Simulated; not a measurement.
# AlN (F-43m): V_Al, q = +1

One charge state (+1) of a vacancy in AlN (F-43m), run in a cell of 54 host atoms with 1 Al taken out.

Calculated with an electronic-structure code; plane-wave PAW DFT, r2SCAN; relaxation and single points of a defect supercell at fixed charge in a uniform background.

## (1) The structure

The cell holds 53 atoms: 26 Al and 27 N. Its edges and angles: a = 9.547 Å, b = 9.547 Å, c = 9.547 Å, α = 60.0°, β = 60.0°, γ = 60.0°. It derives from AlN (space group F-43m). Nearest the centre at fractional (0.333, 0.667, 0.667): N18 at 1.95 Å, N35 at 1.95 Å, N34 at 1.95 Å, N30 at 1.95 Å, Al31 at 3.18 Å, Al25 at 3.18 Å, Al23 at 3.18 Å, Al5 at 3.18 Å. The cell carries charge +1.

As a file:

```xyz
53
Lattice="0.0000 6.7508 6.7508 6.7508 0.0000 6.7508 6.7508 6.7508 0.0000" Properties=species:S:1:pos:R:3 pbc="T T T"
Al    0.0000    0.0000    0.0000
N     1.1251    1.1251    1.1251
Al    2.2503    2.2503    0.0000
N     3.3754    3.3754    1.1251
Al    4.5005    4.5005    0.0000
N     5.6257    5.6257    1.1251
Al    2.2503    0.0000    2.2503
N     3.3754    1.1251    3.3754
Al    4.5005    2.2503    2.2503
N     5.6257    3.3754    3.3754
Al    6.7508    4.5005    2.2503
N     7.8760    5.6257    3.3754
Al    4.5005    0.0000    4.5005
N     5.6257    1.1251    5.6257
Al    6.7508    2.2503    4.5005
N     7.8760    3.3754    5.6257
Al    9.0011    4.5005    4.5005
N    10.1262    5.6257    5.6257
Al    0.0000    2.2503    2.2503
N     1.1251    3.3754    3.3754
Al    2.2503    4.5005    2.2503
N     3.3754    5.6257    3.3754
Al    4.5005    6.7508    2.2503
N     5.6257    7.8760    3.3754
Al    2.2503    2.2503    4.5005
N     3.3754    3.3754    5.6257
Al    4.5005    4.5005    4.5005
N     5.6257    5.6257    5.6257
Al    6.7508    6.7508    4.5005
N     7.8760    7.8760    5.6257
Al    4.5005    2.2503    6.7508
N     5.6257    3.3754    7.8760
Al    6.7508    4.5005    6.7508
N     7.8760    5.6257    7.8760
N    10.1262    7.8760    7.8760
Al    0.0000    4.5005    4.5005
N     1.1251    5.6257    5.6257
Al    2.2503    6.7508    4.5005
N     3.3754    7.8760    5.6257
Al    4.5005    9.0011    4.5005
N     5.6257   10.1262    5.6257
Al    2.2503    4.5005    6.7508
N     3.3754    5.6257    7.8760
Al    4.5005    6.7508    6.7508
N     5.6257    7.8760    7.8760
Al    6.7508    9.0011    6.7508
N     7.8760   10.1262    7.8760
Al    4.5005    4.5005    9.0011
N     5.6257    5.6257   10.1262
Al    6.7508    6.7508    9.0011
N     7.8760    7.8760   10.1262
Al    9.0011    9.0011    9.0011
N    10.1262   10.1262   10.1262
```

Screening for the image-charge correction: ε∞ = 4.64, ε0 = 8.51, computed on the host (DFPT, PBEsol, on the r2SCAN cell), and a cell off the functional's own equilibrium shifts the ionic part.

The relaxed host is scaled by +3.0 % along all axes; the dielectric constants are those of the unstrained host.

The cell's shortest repeat is 9.5 Å.

## (2) Relaxation, r2SCAN

Random displacements of about 0.05 Å break the site symmetry at the start, so that the relaxation can reach a distorted minimum if there is one. Forces are taken at one point at (¼, ¼, ¼). The cell holds 1 electron fewer than the neutral one, with a uniform background that keeps it neutral on the whole.

A first try with fixed occupations did not converge (100 cycles in all, 18 s). This run has a Fermi–Dirac width of 0.01 eV.

Input file qp1.relax_smeared/input.yaml:

```yaml
crystal:
  lattice:
    - [0.0, 2.25027185, 2.25027185]
    - [2.25027185, 0.0, 2.25027185]
    - [2.25027185, 2.25027185, 0.0]
  atoms:
    - { symbol: Al, position: [0.0, 0.0, 0.0] }
    - { symbol: "N", position: [0.25, 0.25, 0.25] }
  supercell: [3, 3, 3]
  defects: [{ vacancy: 34 }]
total_charge: 1
basis:
  ecutwfc: 500
  xc_grid: 2
hamiltonian:
  xc: r2scan
  pseudopotentials: { kind: paw, paw: { folder: soft_1 } }
kpoints:
  mp_grid: { grid: [1, 1, 1], shift: [0.25, 0.25, 0.25] }
scf:
  occupations: { method: fermi_dirac, width: 0.01 }
  max_iter: 100
output:
  forces: true
  charged_corrections: { epsilon: 4.64, static_epsilon: 8.51 }
relax:
  f_tol: 0.02
  max_steps: 80
  random_displacement: { amplitude: 0.05, seed: 2825 }
checkpoint:
  write: "../qp1.relax_smeared.run"
  compress: false
  write_wavefunctions: true
  write_every: 100000
```

Command:

```sh
$ dft run input.yaml --threads 8 --pin off --max-ram 15073MiB --backend cpu --events-out ev --progress --plain --runs-dir out
```

Numbers of over 12 decimals in the logs are rounded to 6 here.

Output:

```text
[... repeated set-up lines and file paths are left out, and long positions are rounded to six places ...]
Engine: dft, x86_64-unknown-linux-gnu
Pseudopotentials: kind: paw
Pseudopotential: Al, paw, valence charge 3, recommended cutoff 500 eV (meta_gga), soft_1/Al.paw
Pseudopotential: N, paw, valence charge 5, recommended cutoff 500 eV (meta_gga), soft_1/N.paw
Functional definition: r2SCAN
  parameter k0 = 0.174
  parameter k1 = 0.065
  parameter a1 = 4.9479
  exchange = r2scan_x(k0 = k0, k1 = k1, a1 = a1)
  correlation = r2scan_c
Crystal: 53 atoms, lattice volume = 615.317 Å³
Basis set: ecut = 500 eV, 15593 PW (Γ), exchange–correlation on 144×144×144 points (8 copies of the dense FFT grid, shifted against one another)
Bands: 159, of which v1, the nominal top of the filled ones, is band 106 counted from 1 (105 counted from 0)
Symmetry: 1 space group operations
k-points: 1
Non-local potential: Al, projectors of the file, l = 0: 2, l = 1: 2, l = 2: 1
Non-local potential: N, projectors of the file, l = 0: 2, l = 1: 2, l = 2: 1
PAW form: soft (Blöchl's): semilocal exchange-correlation on the pseudo side does not see the compensation charge
PAW frozen core: Al, regenerated for the run's functional (the file was generated under x = pbe(κ = 0.804, μ = 0.219515), c = pbe(β = 0.066725))
PAW frozen core: N, regenerated for the run's functional (the file was generated under x = pbe(κ = 0.804, μ = 0.219515), c = pbe(β = 0.066725))
PAW one-centre angular grid: Al, 302 points (default); XC on 160 Gauss nodes
PAW one-centre angular grid: N, 302 points (default); XC on 160 Gauss nodes
Initial density: superposition of atomic densities (chi_scale 0.1, normalization cell, long waves kept (reshape's long-wave potential 0.14 eV rms))
Initial wavefunctions: pseudopotential atomic-orbital guess
Functional: x = r2scan, c = r2scan; τ floored in thin density (d = 2e-4 eV/Å³)
SCF iter   1: F=—  HF=-24542.927618 eV  |F-HF|=—  |Δ(HF+E_count)|=         —  Δρ=1.28e-1  dr2=1.30e2  dr2_τ=1.25e1  ethr=3.10e-3  ⟨swp⟩=6.0  Hψ=697  notcnv=0  defer=22
preconditioner: auto → Resta (q_TF=auto, 2.284 Å⁻¹)  ε∞=3.4  [insulator: Δε(μ)=0.169 eV  Ē_g=14.083 eV  σ=0.010 eV  W_gap=1.00  n_scr=136 (ndim 8)  ℏωp=21.8 eV  f_vac=0.000  D(μ)=0.09/eV (n_scr^D=0)  ε∞_Penn≈3.4]
SCF iter   2: F=—  HF=-24516.884347 eV  |F-HF|=—  |Δ(HF+E_count)|=    2.60e1  Δρ=7.25e-2  dr2=4.61e1  dr2_τ=5.34e0  ethr=3.10e-3  ⟨swp⟩=3.0  Hψ=335  notcnv=0  defer=47
SCF iter   3: F=—  HF=-24521.420671 eV  |F-HF|=—  |Δ(HF+E_count)|=    4.54e0  Δρ=6.24e-2  dr2=3.36e1  dr2_τ=3.69e0  ethr=3.10e-3  ⟨swp⟩=3.0  Hψ=301  notcnv=0  defer=47
SCF iter   4: F=—  HF=-24516.512520 eV  |F-HF|=—  |Δ(HF+E_count)|=    4.91e0  Δρ=3.44e-2  dr2=1.06e1  dr2_τ=2.76e-1  ethr=3.10e-3  ⟨swp⟩=2.0  Hψ=294  notcnv=0  defer=47
SCF iter   5: F=—  HF=-24522.173673 eV  |F-HF|=—  |Δ(HF+E_count)|=    5.66e0  Δρ=6.99e-2  dr2=6.33e1  dr2_τ=2.67e0  ethr=3.10e-3  ⟨swp⟩=3.0  Hψ=301  notcnv=0  defer=47  recentre
SCF iter   6: F=—  HF=-24515.986198 eV  |F-HF|=—  |Δ(HF+E_count)|=    6.19e0  Δρ=3.08e-2  dr2=8.26e0  dr2_τ=3.45e-1  ethr=3.10e-3  ⟨swp⟩=3.0  Hψ=294  notcnv=0  defer=47
SCF iter   7: F=—  HF=-24515.971618 eV  |F-HF|=—  |Δ(HF+E_count)|=   1.46e-2  Δρ=3.48e-2  dr2=1.38e1  dr2_τ=3.50e-1  ethr=3.10e-3  ⟨swp⟩=2.0  Hψ=184  notcnv=0  defer=47
SCF iter   8: F=—  HF=-24515.632033 eV  |F-HF|=—  |Δ(HF+E_count)|=   3.40e-1  Δρ=2.32e-2  dr2=5.49e0  dr2_τ=1.50e-1  ethr=3.10e-3  ⟨swp⟩=2.0  Hψ=113  notcnv=0  defer=47
SCF iter   9: F=—  HF=-24515.726218 eV  |F-HF|=—  |Δ(HF+E_count)|=   9.42e-2  Δρ=2.02e-2  dr2=4.95e0  dr2_τ=2.04e-1  ethr=2.59e-3  ⟨swp⟩=1.0  Hψ=183  notcnv=0  defer=47
SCF iter  10: F=—  HF=-24515.546665 eV  |F-HF|=—  |Δ(HF+E_count)|=   1.80e-1  Δρ=1.40e-2  dr2=2.09e0  dr2_τ=1.88e-2  ethr=2.33e-3  ⟨swp⟩=1.0  Hψ=112  notcnv=0  defer=47
SCF iter  11: F=—  HF=-24515.524013 eV  |F-HF|=—  |Δ(HF+E_count)|=   2.27e-2  Δρ=1.20e-2  dr2=1.33e0  dr2_τ=6.97e-2  ethr=9.86e-4  ⟨swp⟩=1.0  Hψ=112  notcnv=0  defer=47
SCF iter  12: F=—  HF=-24515.508990 eV  |F-HF|=—  |Δ(HF+E_count)|=   1.50e-2  Δρ=1.59e-2  dr2=2.44e0  dr2_τ=4.58e-2  ethr=6.27e-4  ⟨swp⟩=1.0  Hψ=112  notcnv=0  defer=47
SCF iter  13: F=—  HF=-24515.501432 eV  |F-HF|=—  |Δ(HF+E_count)|=   7.56e-3  Δρ=8.41e-3  dr2=7.11e-1  dr2_τ=3.93e-2  ethr=6.27e-4  ⟨swp⟩=1.0  Hψ=112  notcnv=0  defer=47
SCF iter  14: F=—  HF=-24515.494209 eV  |F-HF|=—  |Δ(HF+E_count)|=   7.22e-3  Δρ=6.43e-3  dr2=4.22e-1  dr2_τ=1.37e-2  ethr=3.36e-4  ⟨swp⟩=1.0  Hψ=112  notcnv=0  defer=47
SCF iter  15: F=—  HF=-24515.489698 eV  |F-HF|=—  |Δ(HF+E_count)|=   4.51e-3  Δρ=9.51e-4  dr2=8.25e-3  dr2_τ=7.86e-4  ethr=1.99e-4  ⟨swp⟩=1.0  Hψ=112  notcnv=0  defer=47
SCF iter  16: F=—  HF=-24515.489613 eV  |F-HF|=—  |Δ(HF+E_count)|=   8.48e-5  Δρ=2.45e-3  dr2=5.67e-2  dr2_τ=1.93e-3  ethr=3.89e-6  ⟨swp⟩=1.0  Hψ=159  notcnv=0  defer=47
SCF iter  17: F=—  HF=-24515.489205 eV  |F-HF|=—  |Δ(HF+E_count)|=   4.08e-4  Δρ=7.28e-4  dr2=5.69e-3  dr2_τ=4.61e-4  ethr=3.89e-6  ⟨swp⟩=1.0  Hψ=112  notcnv=0  defer=47
SCF iter  18: F=—  HF=-24515.489156 eV  |F-HF|=—  |Δ(HF+E_count)|=   4.86e-5  Δρ=6.46e-4  dr2=3.89e-3  dr2_τ=2.29e-4  ethr=2.68e-6  ⟨swp⟩=1.0  Hψ=112  notcnv=0  defer=47
SCF iter  19: F=—  HF=-24515.489143 eV  |F-HF|=—  |Δ(HF+E_count)|=   1.39e-5  Δρ=2.45e-4  dr2=5.39e-4  dr2_τ=7.10e-5  ethr=1.84e-6  ⟨swp⟩=1.0  Hψ=112  notcnv=0  defer=47
SCF iter  20: F=—  HF=-24515.489136 eV  |F-HF|=—  |Δ(HF+E_count)|=   6.78e-6  Δρ=1.45e-4  dr2=1.59e-4  dr2_τ=5.56e-6  ethr=2.54e-7  ⟨swp⟩=1.0  Hψ=112  notcnv=0  defer=47
SCF iter  21: F=—  HF=-24515.489135 eV  |F-HF|=—  |Δ(HF+E_count)|=   2.95e-7  Δρ=9.03e-5  dr2=6.69e-5  dr2_τ=6.63e-7  ethr=7.50e-8  ⟨swp⟩=1.0  Hψ=112  notcnv=0  defer=47
SCF iter  22: F=—  HF=-24515.489136 eV  |F-HF|=—  |Δ(HF+E_count)|=   2.67e-7  Δρ=5.22e-5  dr2=2.49e-5  dr2_τ=5.66e-7  ethr=3.16e-8  ⟨swp⟩=1.0  Hψ=112  notcnv=0  defer=47
SCF iter  23: F=—  HF=-24515.489136 eV  |F-HF|=—  |Δ(HF+E_count)|=   3.17e-8  Δρ=4.18e-5  dr2=1.76e-5  dr2_τ=8.77e-7  ethr=1.18e-8  ⟨swp⟩=1.0  Hψ=112  notcnv=0  defer=47
SCF iter  24: F=-24515.489131 eV  HF=-24515.489136 eV  |F-HF|=4.62e-6  |Δ(HF+E_count)|=   1.17e-7  Δρ=2.36e-5  dr2=5.52e-6  dr2_τ=3.40e-8  ethr=4.72e-9  ⟨swp⟩=1.0  Hψ=275  notcnv=0
SCF 1 converged in 24 iterations: F = -24515.489131 eV  dr2 = 5.52e-6
  greatest PAW one-centre occupation: 0.809 electrons in one spin orbital (limit 2), on the N atom at site 29 (counted from 0), in its partial waves of l = 0
[...]
SCF iter   9: F=—  HF=-24518.836741 eV  |F-HF|=—  |Δ(HF+E_count)|=   8.66e-3  Δρ=3.49e-3  dr2=1.37e-1  dr2_τ=3.87e-3  ethr=4.32e-5  ⟨swp⟩=1.0  Hψ=112  notcnv=0  defer=47
SCF iter  10: F=—  HF=-24518.835594 eV  |F-HF|=—  |Δ(HF+E_count)|=   1.15e-3  Δρ=1.59e-3  dr2=2.56e-2  dr2_τ=8.23e-4  ethr=4.32e-5  ⟨swp⟩=1.0  Hψ=112  notcnv=0  defer=47
SCF iter  11: F=—  HF=-24518.835621 eV  |F-HF|=—  |Δ(HF+E_count)|=   2.69e-5  Δρ=1.76e-3  dr2=3.31e-2  dr2_τ=9.92e-4  ethr=1.21e-5  ⟨swp⟩=1.0  Hψ=112  notcnv=0  defer=47
SCF iter  12: F=—  HF=-24518.835274 eV  |F-HF|=—  |Δ(HF+E_count)|=   3.48e-4  Δρ=7.40e-4  dr2=5.97e-3  dr2_τ=1.78e-4  ethr=1.21e-5  ⟨swp⟩=1.0  Hψ=112  notcnv=0  defer=47
SCF iter  13: F=—  HF=-24518.835421 eV  |F-HF|=—  |Δ(HF+E_count)|=   1.48e-4  Δρ=1.41e-3  dr2=2.19e-2  dr2_τ=7.47e-4  ethr=2.82e-6  ⟨swp⟩=1.0  Hψ=112  notcnv=0  defer=47  recentre
SCF iter  14: F=—  HF=-24518.835210 eV  |F-HF|=—  |Δ(HF+E_count)|=   2.11e-4  Δρ=2.08e-4  dr2=4.73e-4  dr2_τ=6.87e-6  ethr=2.82e-6  ⟨swp⟩=1.0  Hψ=112  notcnv=0  defer=47
SCF iter  15: F=—  HF=-24518.835205 eV  |F-HF|=—  |Δ(HF+E_count)|=   5.28e-6  Δρ=4.22e-5  dr2=1.88e-5  dr2_τ=8.32e-7  ethr=2.23e-7  ⟨swp⟩=1.0  Hψ=112  notcnv=0  defer=47
SCF iter  16: F=—  HF=-24518.834956 eV  |F-HF|=—  |Δ(HF+E_count)|=   2.48e-4  Δρ=6.57e-5  dr2=4.78e-5  dr2_τ=1.52e-6  ethr=8.87e-9  ⟨swp⟩=1.0  Hψ=159  notcnv=0  defer=47
SCF iter  17: F=—  HF=-24518.834956 eV  |F-HF|=—  |Δ(HF+E_count)|=   4.34e-7  Δρ=2.74e-5  dr2=8.11e-6  dr2_τ=3.77e-7  ethr=8.87e-9  ⟨swp⟩=1.0  Hψ=112  notcnv=0  defer=47
SCF iter  18: F=—  HF=-24518.834956 eV  |F-HF|=—  |Δ(HF+E_count)|=   7.12e-8  Δρ=5.77e-6  dr2=3.41e-7  dr2_τ=5.76e-9  ethr=3.83e-9  ⟨swp⟩=1.0  Hψ=112  notcnv=0  defer=47
SCF iter  19: F=—  HF=-24518.834956 eV  |F-HF|=—  |Δ(HF+E_count)|=   2.26e-9  Δρ=5.57e-6  dr2=3.44e-7  dr2_τ=1.04e-8  ethr=1.61e-10  ⟨swp⟩=1.0  Hψ=112  notcnv=0  defer=47
SCF iter  20: F=—  HF=-24518.834956 eV  |F-HF|=—  |Δ(HF+E_count)|=  9.31e-10  Δρ=6.03e-6  dr2=4.06e-7  dr2_τ=1.80e-8  ethr=1.61e-10  ⟨swp⟩=1.0  Hψ=112  notcnv=0  defer=47
SCF iter  21: F=—  HF=-24518.834956 eV  |F-HF|=—  |Δ(HF+E_count)|=   2.26e-9  Δρ=4.57e-6  dr2=2.36e-7  dr2_τ=3.11e-9  ethr=1.61e-10  ⟨swp⟩=1.0  Hψ=112  notcnv=0  defer=47
SCF iter  22: F=-24518.834956 eV  HF=-24518.834956 eV  |F-HF|=5.51e-9  |Δ(HF+E_count)|=   1.79e-9  Δρ=7.58e-7  dr2=6.49e-9  dr2_τ=9.61e-11  ethr=4.72e-11  ⟨swp⟩=1.0  Hψ=275  notcnv=0
SCF 17 converged in 22 iterations: F = -24518.834956 eV  dr2 = 6.49e-9
relax step  17: F+E_penalty+E_count = -24518.83495581 eV  Δ(F+E_penalty+E_count) = -2.902e-4 eV  max|allowed force component| = 9.058e-3 eV/Å  Δτ_max = 0.0103 Å  (22 SCF iters, accepted)
NSCF: frozen V_eff on 1 k-points
the band table was solved once a step of the walk had ended and its energy, with any forces and stress, was formed, with the checks that follow a solve (877 applications of the Hamiltonian). They found nothing against the state; [...]
iter 1 solved again at ethr=3.15e-12 eV; its pass at ethr=3.10e-3 eV (dr2=6.68e-9 eV) is discarded
SCF iter   1: F=—  HF=-24518.834956 eV  |F-HF|=—  |Δ(HF+E_count)|=         —  Δρ=7.58e-7  dr2=6.47e-9  dr2_τ=9.63e-11  ethr=3.15e-12  ⟨swp⟩=1.0  Hψ=442  notcnv=0
SCF iter   2: F=—  HF=-24518.834956 eV  |F-HF|=—  |Δ(HF+E_count)|=   2.96e-8  Δρ=1.77e-5  dr2=3.52e-6  dr2_τ=1.18e-7  ethr=3.05e-12  ⟨swp⟩=3.0  Hψ=350  notcnv=0  recentre
SCF iter   3: F=-24518.834956 eV  HF=-24518.834956 eV  |F-HF|=4.21e-9  |Δ(HF+E_count)|=   2.96e-8  Δρ=6.71e-7  dr2=4.92e-9  dr2_τ=1.94e-10  ethr=3.05e-12  ⟨swp⟩=1.0  Hψ=356  notcnv=0
SCF 18 converged in 3 iterations: F = -24518.834956 eV  dr2 = 4.92e-9
NSCF: frozen V_eff on 1 k-points
the band table was solved once a step of the walk had ended and its energy, with any forces and stress, was formed, with the checks that follow a solve (646 applications of the Hamiltonian). They found nothing against the state; [...]
SCF converged after 3 iterations
Free energy (F): -24518.834956 eV
Harris-Foulkes:  -24518.834956 eV  (|F-HF|=4.21e-9)
Internal energy: -24518.815506 eV  (E = F + TS)
E sigma→0 (E₀):  -24518.825231 eV
Entropy (-TS):   -0.019450 eV (-0.367 meV/atom)
Fermi energy:    6.068705 eV
--- Per-component energies (eV) ---
  E_band       = 70.242626
  E_kinetic    = 4117.508104
  E_local      = -6173.866465  (includes V_loc(G=0)·N_el)
  E_nonlocal   = 1152.555390
  E_hartree    = 2267.656222
  E_xc         = -2516.371042
  E_vxc        = -3087.095545  (∫ρ·V_xc dr)
  E_paw        = -15842.778149  (= ΣΔE_a)
  E_vpaw       = -641.871613  (= ΣTr[D̂ρ^β])
  E_aug_tail   = 0.000014  (compensation charges beyond the density's cutoff)
  E_vtau       = 167.700399  (kinetic-family band-sum trace: ∫τ·v_τ [+ j·A + Jᵃ·Aᵃ] dr)
  E_ewald      = -7521.158520
  E_core_change = -2.361060  (= ΣΔE_core)
  E_smearing   = -0.019450  (= −TS)
  E_closure    = 0.000000  (closes the sum)
  E_deformation_potential = 15.333754  (in the stress; not in F)
  Σ components = -24518.834956   (vs F -24518.834956, Δ=0.00e0)
--- Forces (eV/Å), atoms counted from 1 ---
  atom   1  Al    -0.00153925    -0.00063111    -0.00112062
  atom   2  N      0.00013391    -0.00163674     0.00050284
  [... 2 atoms left out ...]
  atom   5  Al    -0.00475366     0.00183290     0.00256151
  [... 7 atoms left out ...]
  atom  13  Al    -0.00037674    -0.00486817    -0.00193568
  [... 4 atoms left out ...]
  atom  18  N      0.00598939     0.00219286     0.00613973
  [... 4 atoms left out ...]
  atom  23  Al    -0.00486953    -0.00302142    -0.00071547
  [... 1 atom left out ...]
  atom  25  Al    -0.00378225     0.00052815     0.00134567
  [... 4 atoms left out ...]
  atom  30  N     -0.00937408     0.00137203    -0.00203410
  atom  31  Al    -0.00387723    -0.00105478    -0.00467872
  [... 2 atoms left out ...]
  atom  34  N     -0.00305425     0.00169761    -0.00133453
  atom  35  N      0.00338855    -0.00501740    -0.00138142
  [... 16 atoms left out ...]
  atom  52  Al     0.00368933     0.00396258     0.00598424
  [... 1 atom left out ...]
  max |Σ_I F_I| component: 1.60e-2 eV/Å
--- Charged-cell corrections in eV (Makov–Payne, q = +1.000 e, ε = 8.510) ---
  F (periodic)     = -24518.834956  (uncorrected; the corrections below are reported, never added to it)
  E_corr1          = +0.287298  (monopole, q²α_M/2εL)
  F Makov-Payne    = -24518.547658  (F + E_corr1; no measured alignment; for a localised charge, not one spread in a band: unchecked)
  no potential alignment in this run, which stands beside a crystal: run the host's input off dft write-host-input, and read the two finished runs by dft place-levels (neither reads a slab, a wire or a sheet, whose cell leaves a vacuum)
--- Band table (eV) ---
  k-point 0: bands = ["-9.7015", "-9.0639", "-8.7578", "-8.7282", [... 151 left out ...] "16.0353", "16.2422", "16.2547", "16.2999"]
--- Relaxed structure (17 steps of the walk, 13 accepted, 0 SCFs on fresh bases) ---
  F+E_penalty+E_count = -24518.83495581 eV   max|allowed force component| = 9.058e-3 eV/Å
  atoms:
    - { symbol: Al, position: [0.000628, -0.000494, -0.000565] }
    - { symbol: N, position: [0.083731, 0.083413, 0.083321] }
    [... 2 atoms left out ...]
    - { symbol: Al, position: [-0.001699, 0.005078, 0.664327] }
    [... 7 atoms left out ...]
    - { symbol: Al, position: [-0.001588, 0.664346, 0.004986] }
    [... 4 atoms left out ...]
    - { symbol: N, position: [0.030760, 0.765409, 0.765415] }
    [... 4 atoms left out ...]
    - { symbol: Al, position: [0.334310, 0.002415, 0.665364] }
    [... 1 atom left out ...]
    - { symbol: Al, position: [0.330463, 0.334845, 0.005782] }
    [... 4 atoms left out ...]
    - { symbol: N, position: [0.431777, 0.372805, 0.766452] }
    - { symbol: Al, position: [0.334252, 0.665330, 0.002399] }
    [... 2 atoms left out ...]
    - { symbol: N, position: [0.431931, 0.766668, 0.371955] }
    - { symbol: N, position: [0.436516, 0.762803, 0.762990] }
    [... 16 atoms left out ...]
    - { symbol: Al, position: [0.671742, 0.663078, 0.663097] }
    [... 1 atom left out ...]
```

The job ended after 76 s (8 threads of Intel Xeon 6975P-C (Granite Rapids), shared host; peak memory 1.3 GiB; 7.5 min of CPU time).

The steps of the relaxation:

| step | energy less that of the first step (eV) | largest force component (eV/Å) |
| --- | --- | --- |
| 1 | 0.0000 | 2.1346 |
| 2 | -2.3822 | 1.2622 |
| 3 | -3.2506 | 0.3289 |
| 4 | -3.3213 | 0.1897 |
| 5 | -3.3418 | 0.0265 |
| 6 | -3.3423 | 0.0239 |
| 7 | -3.3427 | 0.0234 |
| 8 | -3.3170 | 0.2764 |
| 9 | -3.3433 | 0.0260 |
| 10 | -3.3434 | 0.0388 |
| 11 | -3.3233 | 0.2529 |
| 12 | -3.3404 | 0.1279 |
| 13 | -3.3449 | 0.0187 |
| 14 | -3.3453 | 0.0202 |
| 15 | -3.3455 | 0.0239 |
| 16 | -3.3379 | 0.2233 |
| 17 | -3.3458 | 0.0091 |

Relaxation steps 8, 11, 12, 16 were tried and not accepted.

The atoms that moved most (Å, from the sites as typed, ahead of the random displacement, the mean shift of all atoms taken out):

| atom | dx | dy | dz | length |
| --- | --- | --- | --- | --- |
| N18 | 0.208 | -0.252 | -0.253 | 0.413 |
| N35 | 0.174 | 0.221 | 0.219 | 0.356 |
| N34 | -0.189 | -0.200 | 0.214 | 0.349 |
| N30 | -0.185 | 0.212 | -0.196 | 0.343 |
| Al17 | -0.049 | -0.034 | -0.034 | 0.069 |
| Al25 | 0.049 | 0.019 | -0.011 | 0.054 |
| Al21 | 0.048 | -0.012 | 0.019 | 0.053 |
| Al52 | -0.048 | 0.009 | 0.008 | 0.050 |

The largest force component ends at 0.0091 eV/Å, within the tolerance of 0.02 eV/Å. The energy fell by 3.35 eV, counted from the randomly displaced start.

The atoms nearest to the centre after the run:

| atom | distance (Å) |
| --- | --- |
| N30 | 2.291 |
| N34 | 2.297 |
| N35 | 2.305 |
| N18 | 2.359 |
| Al52 | 3.197 |
| Al25 | 3.203 |
| Al31 | 3.203 |
| Al23 | 3.204 |
| Al46 | 3.205 |
| Al50 | 3.205 |
| Al21 | 3.206 |
| Al29 | 3.209 |
| Al33 | 3.211 |
| Al13 | 3.214 |
| Al5 | 3.215 |
| Al17 | 3.229 |

(Continued in part 2 of 2.)

[Logs are printed without paths, hosts, clocks, repeated set-up lines and the standing remarks that a program may print on its own settings, such as how far it seeks lower states.]

[Hosts, paths, dates, database ids (printed as entryN), source tags and the programs' standing remarks are cut or masked in the printed files.]

[A defect's name tells the site on which it was built; relaxed atoms can leave that site.]

[For some hosts the program warned that the k-mesh of the response run may be too coarse for force constants and the static dielectric constant; such warnings are not shown here.]
